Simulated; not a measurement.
# Ca3TlN (Pm-3m): heat capacity C_V against temperature, fitted and tested on a withheld row

System: Ca3TlN (Pm-3m), 3 Ca, 1 Tl and 1 N in the cell. Cell as run: a = 4.875, b = 4.875, c = 4.875 Å, angles 90.0, 90.0, 90.0°, 5 atoms. From the study “Ca3TlN (Pm-3m): phonons and vibrational spectra”.

Method: DFT PBEsol, scalar-relativistic, plane waves, PAW; PAW set soft_1. Settings shared by all rows: cutoff 420 eV, 8×8×8 k-mesh, 2×2×2 q-mesh, Methfessel-Paxton occupations, smearing width 0.2 eV, PAW set soft 1. Spin-orbit coupling is left out, which can matter for the heavy elements here. These are harmonic frequencies at zero temperature: anharmonic shifts, linewidths and thermal expansion are left out.

Harmonic thermodynamic functions per atom, from the density of states. Interpolated from a 2×2×2 q mesh.

The table, with one value held back:

| temperature (K) | heat capacity C_V (J/mol-atom/K) |
| --- | --- |
| 0 | 0.00 |
| 50 | 7.82 |
| 100 | 15.37 |
| 200 | 21.42 |
| 300 | 23.23 |
| 400 | 23.94 |
| 500 | 24.29 |
| 600 | 24.49 |
| 700 | 24.60 |
| 800 | 24.68 |
| 900 | 24.74 |
| 1000 | ? |

Q: Fit the rows given and predict the heat capacity C_V at temperature = 1000 K.

**Law.** At high temperature the harmonic heat capacity approaches 3R as C_V = 3R (1 − Θ²/20T² + b/T⁴), a parabola in 1/T², with Θ the second-moment Debye temperature. Only rows above 0.85 × 3R are used. In symbols, C_V = c0 + c1 w + c2 w², w = 10⁴/T², with heat capacity C_V in J/mol-atom/K.

**Fit.** Least squares on 8 rows gives c0 = 24.936, c1 = -16.4576 and c2 = 9.5821.

| temperature (K) | w | computed | fit | computed − fit |
| --- | --- | --- | --- | --- |
| 200 | 0.25 | 21.42 | 21.420 | 0.000 |
| 300 | 0.11111 | 23.23 | 23.226 | 0.004 |
| 400 | 0.0625 | 23.94 | 23.945 | -0.005 |
| 500 | 0.04 | 24.29 | 24.293 | -0.003 |
| 600 | 0.027778 | 24.49 | 24.486 | 0.004 |
| 700 | 0.020408 | 24.60 | 24.604 | -0.004 |
| 800 | 0.015625 | 24.68 | 24.681 | -0.001 |
| 900 | 0.012346 | 24.74 | 24.734 | 0.006 |

The intercept, 24.94, stands against 3R = 24.94 J/(mol K). From the linear term, Θ = √(−20 × 10⁴ c1 / c0) = 363 K.

**Prediction.** At temperature = 1000 K, w = 0.01, so the law predicts 24.772 J/mol-atom/K. The computed value is 24.78 J/mol-atom/K, 0.008 above the prediction (under 0.1 % of it). The row lies beyond the fitted rows, so this is an extrapolation. The miss is 2 times the rms residual of the fit, 0.004.

The run (DFPT phonons, PBEsol, Ca3TlN, 5 atoms, k-mesh 8×8×8, cutoff 420 eV, q-mesh 2×2×2) took 4.6 min on 4 threads of Arm Neoverse V1, shared host.

[Hosts, paths, dates, database ids (printed as entryN), source tags and the programs' standing remarks are cut or masked in the printed files.]
